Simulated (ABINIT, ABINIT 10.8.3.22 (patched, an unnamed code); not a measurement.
**How the form of the self-energy moves the gap of AlAs (F-43m)**

Aim: compare treatments of exchange, screening and correlation for the gap of AlAs (F-43m).

Main program and level: ABINIT 10.8.3.22 (patched build); LDA and many-body steps on it, plane waves.

**The experiments to reproduce.**

- Gap 3.018 eV: lowest direct gap at Gamma; earlier measurement quoted from literature, technique not stated; 300 K; bulk crystal (pure AlAs, literature value used as model input) (quoted in “Simultaneous Measurement of Mid-Infrared Refractive Indices in Thin-Film Heterostructures: Methodology and Results for GaAs/AlGaAs”, 2023, arxiv:2301.08293).

## Step 1: Set-up

Symmetry: F-43m, No. 216, cubic system. The conventional cell has a = 5.661 Å, b = 5.661 Å, c = 5.661 Å, α = 90.00°, β = 90.00°, γ = 90.00°. Nearest to Al lie 4 As at 2.45 Å. Nearest to As lie 4 Al at 2.45 Å. Farther neighbours are not listed.

As a file:

```cif
data_structure
_symmetry_space_group_name_H-M 'F-43m'
_symmetry_Int_Tables_number 216
_cell_length_a 5.6608
_cell_length_b 5.6608
_cell_length_c 5.6608
_cell_angle_alpha 90.000
_cell_angle_beta 90.000
_cell_angle_gamma 90.000
_cell_volume 181.40
loop_
_atom_site_label
_atom_site_type_symbol
_atom_site_symmetry_multiplicity
_atom_site_Wyckoff_symbol
_atom_site_fract_x
_atom_site_fract_y
_atom_site_fract_z
_atom_site_occupancy
Al1 Al 4 a 0.00000 0.00000 0.00000 1
As1 As 4 d 0.25000 0.25000 0.75000 1
```

The cell and positions come from the Crystallography Open Database and are kept as given unless a step says otherwise.

## Step 2: Empty states on the mesh, 4×4×4 mesh, 90 bands

This step: ABINIT 10.8.3.22 (patched build); DFT, LDA, plane waves, norm-conserving pseudopotentials.

The sums over transitions need many empty states on a uniform mesh; this step solves for them.

Input file run.abi:

```
acell 3*1.0 Angstrom
rprim 
  -0.000000000000 2.830400000000 2.830400000000
  2.830400000000 0.000000000000 2.830400000000
  2.830400000000 2.830400000000 0.000000000000
ntypat 2
znucl 13 33
natom 2
typat 1 2
xred 
  0.000000000000 0.000000000000 0.000000000000
  0.250000000000 0.250000000000 0.250000000000
pp_dirpath "pseudos"
pseudos "Al.upf, As.upf"
ecut 34
ngkpt 4 4 4
nshiftk 1
shiftk 0 0 0
kptopt 1
chksymbreak 0
iscf -2
irdden 1
istwfk *1
nband 90
nbdbuf 8
tolwfr 1e-09
nstep 60
prtvol 0
indata_prefix "in"
outdata_prefix "out"
tmpdata_prefix "tmp"
```

Started as:

```console
$ abinit run.abi > log
```

Numbers of over 12 decimals in the logs are rounded to 6 here.

The log of the run:

```text
.Version 10.8.3.22 of ABINIT. v10.8.2 released Aug 2026.

 Symmetries : space group F-4 3 m (#216); Bravais cF (face-center cubic)
[... echo of the input left out ...]
== DATASET  1 ==================================================================
-   mpi_nproc: 1, omp_nthreads: -1 (-1 if OMP is not activated)

--- !DatasetInfo
iteration_state: {dtset: 1, }
dimensions: {natom: 2, nkpt: 8, mband: 90, nsppol: 1, nspinor: 1, nspden: 1, mpw: 2914, }
cutoff_energies: {ecut:  34.0, pawecutdg:  -1.0, }
[...]
2.61986    2.75124    2.75124    2.75124    2.75196    2.75196    2.90838    2.90838
   2.90838    2.98024    2.98024    2.98024    2.99050    2.99050    3.04423    3.04423
   3.04426    3.06113
 prteigrs : prtvol=0 or 1, do not print more k-points.

== END DATASET(S) ==============================================================
================================================================================

 -outvars: echo values of variables after computation  --------
            nband          90
             nkpt           8
          spgroup         216
 [... the other variables as echoed above ...]

 Calculation completed.
```

It took 89 s on 1 MPI rank of Intel Xeon Platinum 8375C at 2.90GHz (Ice Lake), shared host; peak memory 0.09 GiB.

Numbers from this step:

| Item | Value |
| --- | --- |
| gap | 1.351 eV |
| k of the valence top | 0, 0, 0 |
| k of the conduction bottom | 0.5, 0.5, 0 |
| least direct gap | 1.835 eV |
| k points computed | 8 |
| lowest point of the top converged band, above the valence top | 70.1548 eV |

On this mesh the gap is 1.351 eV.

The density comes from a self-consistent run that is not shown.

## Step 3: Screening, 4×4×4 mesh, 39 bands, screening to 114.3 eV

The RPA dielectric matrix is built and inverted for each q.

This step: RPA screening on LDA, plane waves, norm-conserving pseudopotentials.

Changes to run.abi since step 2:

```diff
@@ -20,10 +20,11 @@
 chksymbreak 0
-iscf -2
-irdden 1
 istwfk *1
-nband 90
-nbdbuf 8
-tolwfr 1e-09
-nstep 60
-prtvol 0
+occopt 1
+irdwfk 1
+optdriver 3
+nband 39
+ecuteps 4.2
+inclvkb 2
+awtr 1
+symchi 1
 indata_prefix "in"
```

Started as:

```console
$ abinit run.abi > log
```

The log of the run:

```text
.Version 10.8.3.22 of ABINIT. v10.8.2 released Aug 2026.

 Symmetries : space group F-4 3 m (#216); Bravais cF (face-center cubic)
[... echo of the input left out ...]
== DATASET  1 ==================================================================
-   mpi_nproc: 1, omp_nthreads: -1 (-1 if OMP is not activated)

--- !DatasetInfo
iteration_state: {dtset: 1, }
dimensions: {natom: 2, nkpt: 8, mband: 39, nsppol: 1, nspinor: 1, nspden: 1, mpw: 2914, }
cutoff_energies: {ecut:  34.0, pawecutdg:  -1.0, }
electrons: {nelect:   1.80000000E+01, charge:   0.00000000E+00, occopt:   1.00000000E+00, tsmear:   1.00000000E-02, }

 SCREENING: Calculation of the susceptibility and dielectric matrices

 Based on a program developped by R.W. Godby, V. Olevano, G. Onida, and L. Reining.
 Incorporated in ABINIT by V. Olevano, G.-M. Rignanese, and M. Torrent.
.Using double precision arithmetic ; gwpc =  8

[... cell and pseudopotentials left out ...]
--------------------------------------------------------------------------------

 ==== K-mesh for the wavefunctions ====
 Number of points in the irreducible wedge :     8
[... list of points left out ...]
 Together with 24 symmetry operations and time-reversal symmetry
 yields    64 points in the full Brillouin Zone.

 ==== Q-mesh for the screening function ====
 Number of points in the irreducible wedge :     8
[... list of points left out ...]
 Together with 24 symmetry operations and time-reversal symmetry
 yields    64 points in the full Brillouin Zone.

 setmesh: FFT mesh size selected  =    27x   27x   27
          total number of points  =        19683

 vcoul_init : cutoff-mode = AUXILIARY_FUNCTION
 q-points for optical limit:   1
     1)      0.000010    0.000020    0.000030

- screening: taking advantage of time-reversal symmetry
- Maximum band index for partially occupied states nbvw = 9
- Remaining bands to be divided among processors   nbcw = 30
- Number of bands treated by each node ~30

 Number of electrons calculated from density =   18.0000; Expected =   18.0000
 average of density, n =  0.058817
 r_s =    1.5952
 omega_plasma =   23.3941 [eV]

 calculating chi0 at frequencies [eV] :
  1    0.000000E+00    0.000000E+00
  2    0.000000E+00    2.339413E+01

--------------------------------------------------------------------------------
  q-point number  1        q = ( 0.000000, 0.000000, 0.000000) [r.l.u.]
--------------------------------------------------------------------------------
[... chi0 elements left out ...]
 For q-point:  0.000010 0.000020 0.000030
  dielectric constant =  15.6257
  dielectric constant without local fields =  17.5351

  Average fulfillment of the sum rule on Im[epsilon] for q-point    1 :     37.81  [%]
[... wings left out ...]
  q-point number  2        q = ( 0.250000, 0.000000, 0.000000) [r.l.u.]
--------------------------------------------------------------------------------
[... chi0 elements left out ...]
  Average fulfillment of the sum rule on Im[epsilon] for q-point    2 :     48.57  [%]

 [... 6 further q-points ...]
```

Wall time 16 s (1 MPI rank); peak memory 0.18 GiB.

Numbers from this step:

- ε∞ with local fields, on this mesh, along the program's q direction: 15.63
- the same without local fields: 17.54
- plasma frequency: 23.39 eV
- plane waves in the screening matrix: 137

Local fields lower ε∞ by 11 %. On a Γ-centred mesh this coarse the value itself is usually too large, while a short band sum pulls it down.

## Step 4: G0W0, Godby-Needs plasmon pole

The self-energy is evaluated for the states that the input lists, and the levels follow from it, in one-shot runs by the linearised quasiparticle equation.

This step: G0W0 on LDA, plane waves, norm-conserving pseudopotentials.

Changes to run.abi since step 3:

```diff
@@ -23,8 +23,17 @@
 irdwfk 1
-optdriver 3
+optdriver 4
 nband 39
+gwcalctyp 0
+ecutsigx 34
+symsigma 1
+nkptgw 2
+kptgw 
+  0.0000000000 0.0000000000 0.0000000000
+  0.5000000000 0.5000000000 0.0000000000
+bdgw 
+  7 13
+  8 11
 ecuteps 4.2
-inclvkb 2
-awtr 1
-symchi 1
+irdscr 1
+ppmodel 1
 indata_prefix "in"
```

Started as:

```console
$ abinit run.abi > log
```

The log of the run:

```text
.Version 10.8.3.22 of ABINIT. v10.8.2 released Aug 2026.

 Symmetries : space group F-4 3 m (#216); Bravais cF (face-center cubic)
[... echo of the input left out ...]
== DATASET  1 ==================================================================
-   mpi_nproc: 1, omp_nthreads: -1 (-1 if OMP is not activated)

--- !DatasetInfo
iteration_state: {dtset: 1, }
dimensions: {natom: 2, nkpt: 8, mband: 39, nsppol: 1, nspinor: 1, nspden: 1, mpw: 2914, }
cutoff_energies: {ecut:  34.0, pawecutdg:  -1.0, }
electrons: {nelect:   1.80000000E+01, charge:   0.00000000E+00, occopt:   1.00000000E+00, tsmear:   1.00000000E-02, }

 SIGMA: Calculation of the GW corrections

 Based on a program developped by R.W. Godby, V. Olevano, G. Onida, and L. Reining.
 Incorporated in ABINIT by V. Olevano, G.-M. Rignanese, and M. Torrent.
.Using double precision arithmetic ; gwpc =  8

[... cell and pseudopotentials left out ...]
--------------------------------------------------------------------------------

 ==== K-mesh for the wavefunctions ====
 Number of points in the irreducible wedge :     8
[... list of points left out ...]
 Together with 24 symmetry operations and time-reversal symmetry
 yields    64 points in the full Brillouin Zone.

 ==== Q-mesh for screening function ====
 Number of points in the irreducible wedge :     8
[... list of points left out ...]
 Together with 24 symmetry operations and time-reversal symmetry
 yields    64 points in the full Brillouin Zone.

 vcoul_init : cutoff-mode = AUXILIARY_FUNCTION
 q-points for optical limit:   1
     1)      0.000010    0.000020    0.000030
 setmesh: FFT mesh size selected  =    40x   40x   40
          total number of points  =        64000

 Number of electrons calculated from density =   18.0000; Expected =   18.0000
 average of density, n =  0.058817
 r_s =    1.5952
 omega_plasma =   23.3941 [eV]

 === KS Band Gaps ===
  >>>> For spin  1
   Minimum direct gap =   1.8347 [eV], located at k-point      :   0.0000  0.0000  0.0000
   Fundamental gap    =   1.3509 [eV], Top of valence bands at :   0.0000  0.0000  0.0000
                                       Bottom of conduction at :   0.5000  0.5000  0.0000
 SIGMA fundamental parameters:
 PLASMON POLE MODEL  1
 number of plane-waves for SigmaX                 2891
 number of plane-waves for SigmaC and W            137
 number of plane-waves for wavefunctions          2891
 number of bands                                    39
 number of independent spin polarizations            1
 number of spinorial components                      1
 number of k-points in IBZ                           8
 number of q-points in IBZ                           8
 number of symmetry operations                      24
 number of k-points in BZ                           64
 number of q-points in BZ                           64
 number of frequencies for dSigma/dE                 9
 frequency step for dSigma/dE [eV]                0.25
 number of omega for Sigma on real axis              0
 max omega for Sigma on real axis  [eV]           0.00
 zcut for avoiding poles [eV]                     0.10

 EPSILON^-1 parameters (SCR file):
 dimension of the eps^-1 matrix on file            137
 dimension of the eps^-1 matrix used               137
 number of plane-waves for wavefunctions          2891
 number of bands                                    39
 number of q-points in IBZ                           8
 number of frequencies                               2
 number of real frequencies                          1
 number of imag frequencies                          1

 matrix elements of self-energy operator (all in [eV])

 Perturbative Calculation

--- !SelfEnergy_ee
iteration_state: {dtset: 1, }
kpoint     : [   0.000,    0.000,    0.000, ]
spin       : 1
KS_gap     :    1.835
QP_gap     :    2.882
Delta_QP_KS:    1.048
data: !SigmaeeData |
     Band     E0 <VxcDFT>   SigX SigC(E0)      Z dSigC/dE  Sig(E)    E-E0       E
        7   3.709 -12.770 -15.317   1.955   0.785  -0.274 -13.235  -0.464   3.244
        8   3.709 -12.770 -15.317   1.955   0.785  -0.274 -13.235  -0.464   3.244
        9   3.709 -12.770 -15.317   1.955   0.785  -0.274 -13.235  -0.464   3.244
       10   5.544 -11.842  -7.656  -3.450   0.792  -0.263 -11.259   0.583   6.127
       11   7.973  -9.499  -4.835  -3.984   0.785  -0.274  -8.965   0.534   8.507
       12   7.973  -9.499  -4.835  -3.984   0.785  -0.274  -8.965   0.534   8.507
       13   7.973  -9.499  -4.835  -3.984   0.785  -0.274  -8.965   0.534   8.507

--- !SelfEnergy_ee
iteration_state: {dtset: 1, }
kpoint     : [   0.500,    0.500,    0.000, ]
spin       : 1
KS_gap     :    3.523
QP_gap     :    4.501
Delta_QP_KS:    0.978
data: !SigmaeeData |
     Band     E0 <VxcDFT>   SigX SigC(E0)      Z dSigC/dE  Sig(E)    E-E0       E
        8   1.536 -11.442 -14.619   2.413   0.770  -0.298 -12.031  -0.589   0.947
        9   1.536 -11.442 -14.619   2.413   0.770  -0.298 -12.031  -0.589   0.947
       10   5.060  -8.534  -4.576  -3.472   0.801  -0.248  -8.145   0.389   5.449
       11   5.922  -9.156  -5.076  -3.452   0.798  -0.252  -8.655   0.501   6.423

== END DATASET(S) ==============================================================
================================================================================

 -outvars: echo values of variables after computation  --------
           etotal      0.0000000000E+00
            nband          39
             nkpt           8
          spgroup         216
 [... the other variables as echoed above ...]

 Calculation completed.
```

Run time: 6.8 s. Hardware: 1 MPI rank; peak memory 0.18 GiB.

This step gave:

- G0W0 gap on the points computed: 2.205 eV
- starting gap on the mesh: 1.351 eV
- k of the valence top: 0, 0, 0
- k of the conduction bottom: 0.5, 0.5, 0
- Z at the valence top: 0.785
- Z at the conduction bottom: 0.801
- least direct G0W0 gap on the computed points: 2.883 eV

The gap on the mesh goes from 1.35 eV to 2.20 eV, a correction of +0.85 eV.

## Step 5: G0W0, Hybertsen-Louie plasmon pole

Changes to run.abi since step 4:

```diff
@@ -37,3 +37,3 @@
 irdscr 1
-ppmodel 1
+ppmodel 2
 indata_prefix "in"
```

Started as:

```console
$ abinit run.abi > log
```

The log of the run:

```text
.Version 10.8.3.22 of ABINIT. v10.8.2 released Aug 2026.

 Symmetries : space group F-4 3 m (#216); Bravais cF (face-center cubic)
[... echo of the input left out ...]
== DATASET  1 ==================================================================
-   mpi_nproc: 1, omp_nthreads: -1 (-1 if OMP is not activated)

--- !DatasetInfo
iteration_state: {dtset: 1, }
dimensions: {natom: 2, nkpt: 8, mband: 39, nsppol: 1, nspinor: 1, nspden: 1, mpw: 2914, }
cutoff_energies: {ecut:  34.0, pawecutdg:  -1.0, }
electrons: {nelect:   1.80000000E+01, charge:   0.00000000E+00, occopt:   1.00000000E+00, tsmear:   1.00000000E-02, }

 SIGMA: Calculation of the GW corrections

 Based on a program developped by R.W. Godby, V. Olevano, G. Onida, and L. Reining.
 Incorporated in ABINIT by V. Olevano, G.-M. Rignanese, and M. Torrent.
.Using double precision arithmetic ; gwpc =  8

[... cell and pseudopotentials left out ...]
--------------------------------------------------------------------------------

 ==== K-mesh for the wavefunctions ====
 Number of points in the irreducible wedge :     8
[... list of points left out ...]
 Together with 24 symmetry operations and time-reversal symmetry
 yields    64 points in the full Brillouin Zone.

 ==== Q-mesh for screening function ====
 Number of points in the irreducible wedge :     8
[... list of points left out ...]
 Together with 24 symmetry operations and time-reversal symmetry
 yields    64 points in the full Brillouin Zone.

 vcoul_init : cutoff-mode = AUXILIARY_FUNCTION
 q-points for optical limit:   1
     1)      0.000010    0.000020    0.000030
 setmesh: FFT mesh size selected  =    40x   40x   40
          total number of points  =        64000

 Number of electrons calculated from density =   18.0000; Expected =   18.0000
[...]
number of omega for Sigma on real axis              0
 max omega for Sigma on real axis  [eV]           0.00
 zcut for avoiding poles [eV]                     0.10

 EPSILON^-1 parameters (SCR file):
 dimension of the eps^-1 matrix on file            137
 dimension of the eps^-1 matrix used               137
 number of plane-waves for wavefunctions          2891
 number of bands                                    39
 number of q-points in IBZ                           8
 number of frequencies                               2
 number of real frequencies                          1
 number of imag frequencies                          1

 matrix elements of self-energy operator (all in [eV])

 Perturbative Calculation

--- !SelfEnergy_ee
iteration_state: {dtset: 1, }
kpoint     : [   0.000,    0.000,    0.000, ]
spin       : 1
KS_gap     :    1.835
QP_gap     :    2.780
Delta_QP_KS:    0.946
data: !SigmaeeData |
     Band     E0 <VxcDFT>   SigX SigC(E0)      Z dSigC/dE  Sig(E)    E-E0       E
        7   3.709 -12.770 -15.317   1.789   0.842  -0.188 -13.408  -0.638   3.071
        8   3.709 -12.770 -15.317   1.789   0.842  -0.188 -13.408  -0.638   3.071
        9   3.709 -12.770 -15.317   1.789   0.842  -0.188 -13.408  -0.638   3.071
[...]
--- !SelfEnergy_ee
iteration_state: {dtset: 1, }
kpoint     : [   0.500,    0.500,    0.000, ]
spin       : 1
KS_gap     :    3.523
QP_gap     :    4.557
Delta_QP_KS:    1.033
data: !SigmaeeData |
     Band     E0 <VxcDFT>   SigX SigC(E0)      Z dSigC/dE  Sig(E)    E-E0       E
[...]
10   5.060  -8.534  -4.576  -3.781   0.850  -0.177  -8.383   0.151   5.210
       11   5.922  -9.156  -5.076  -3.759   0.848  -0.179  -8.883   0.273   6.195

== END DATASET(S) ==============================================================
================================================================================

 -outvars: echo values of variables after computation  --------
           etotal      0.0000000000E+00
            nband          39
             nkpt           8
          spgroup         216
 [... the other variables as echoed above ...]

 Calculation completed.
```

Elapsed: 7.4 s, on 1 MPI rank; peak memory 0.19 GiB.

Numbers from this step:

```yaml
g0w0_gap_on_the_points_computed: 2.139 eV
starting_gap_on_the_mesh: 1.351 eV
k_of_the_valence_top: 0, 0, 0
k_of_the_conduction_bottom: 0.5, 0.5, 0
z_at_the_valence_top: 0.842
z_at_the_conduction_bottom: 0.85
least_direct_g0w0_gap_on_the_computed_points: 2.781 eV
```

Against G0W0 in ABINIT (4×4×4 mesh, 39 bands, screening to 114.3 eV, Godby-Needs plasmon pole), the gap moves by −0.066 eV.

## Step 6: G0W0, von der Linden-Horsch plasmon pole

Changes to run.abi since step 5:

```diff
@@ -37,3 +37,3 @@
 irdscr 1
-ppmodel 2
+ppmodel 3
 indata_prefix "in"
```

Started as:

```console
$ abinit run.abi > log
```

The log of the run:

```text
.Version 10.8.3.22 of ABINIT. v10.8.2 released Aug 2026.

 Symmetries : space group F-4 3 m (#216); Bravais cF (face-center cubic)
[... echo of the input left out ...]
== DATASET  1 ==================================================================
-   mpi_nproc: 1, omp_nthreads: -1 (-1 if OMP is not activated)

--- !DatasetInfo
iteration_state: {dtset: 1, }
dimensions: {natom: 2, nkpt: 8, mband: 39, nsppol: 1, nspinor: 1, nspden: 1, mpw: 2914, }
cutoff_energies: {ecut:  34.0, pawecutdg:  -1.0, }
[...]
Band     E0 <VxcDFT>   SigX SigC(E0)      Z dSigC/dE  Sig(E)    E-E0       E
[...]
10   5.060  -8.534  -4.576  -3.889   0.863  -0.159  -8.474   0.060   5.119
       11   5.922  -9.156  -5.076  -3.848   0.860  -0.163  -8.957   0.199   6.121

== END DATASET(S) ==============================================================
================================================================================

 -outvars: echo values of variables after computation  --------
           etotal      0.0000000000E+00
            nband          39
             nkpt           8
          spgroup         216
 [... the other variables as echoed above ...]

 Calculation completed.
```

Wall time 4.8 s (1 MPI rank); peak memory 0.19 GiB.

This step gave:

```
G0W0 gap on the points computed              : 2.152 eV
starting gap on the mesh                     : 1.351 eV
k of the valence top                         : 0, 0, 0
k of the conduction bottom                   : 0.5, 0.5, 0
least direct G0W0 gap on the computed points : 2.923 eV
```

Against G0W0 in ABINIT (4×4×4 mesh, 39 bands, screening to 114.3 eV, Godby-Needs plasmon pole), the gap moves by −0.053 eV.

(Part 1 of 2 ends here.)

[Paths, hosts, dates, memory and timing lines, banners, echoed tables and standing remarks are left out of the program output.]

[Logs are printed without paths, hosts, clocks, repeated set-up lines and the standing remarks that a program may print on its own settings, such as how far it seeks lower states.]

[Runs of the session that timed out or met a known fault of the program may be left out.]

[Hosts, paths, dates, database ids (printed as entryN), source tags and the programs' standing remarks are cut or masked in the printed files.]

[G0W0 gaps are taken among the corrected bands and points alone; a level outside them can change the order at an edge.]

[Where the unnamed code stands beside ABINIT at settings called matched, ABINIT's density can come from a denser mesh and the files from another edition; pairs whose starting gaps differed by over 0.03 eV were left out, so agreement reads better than it is.]
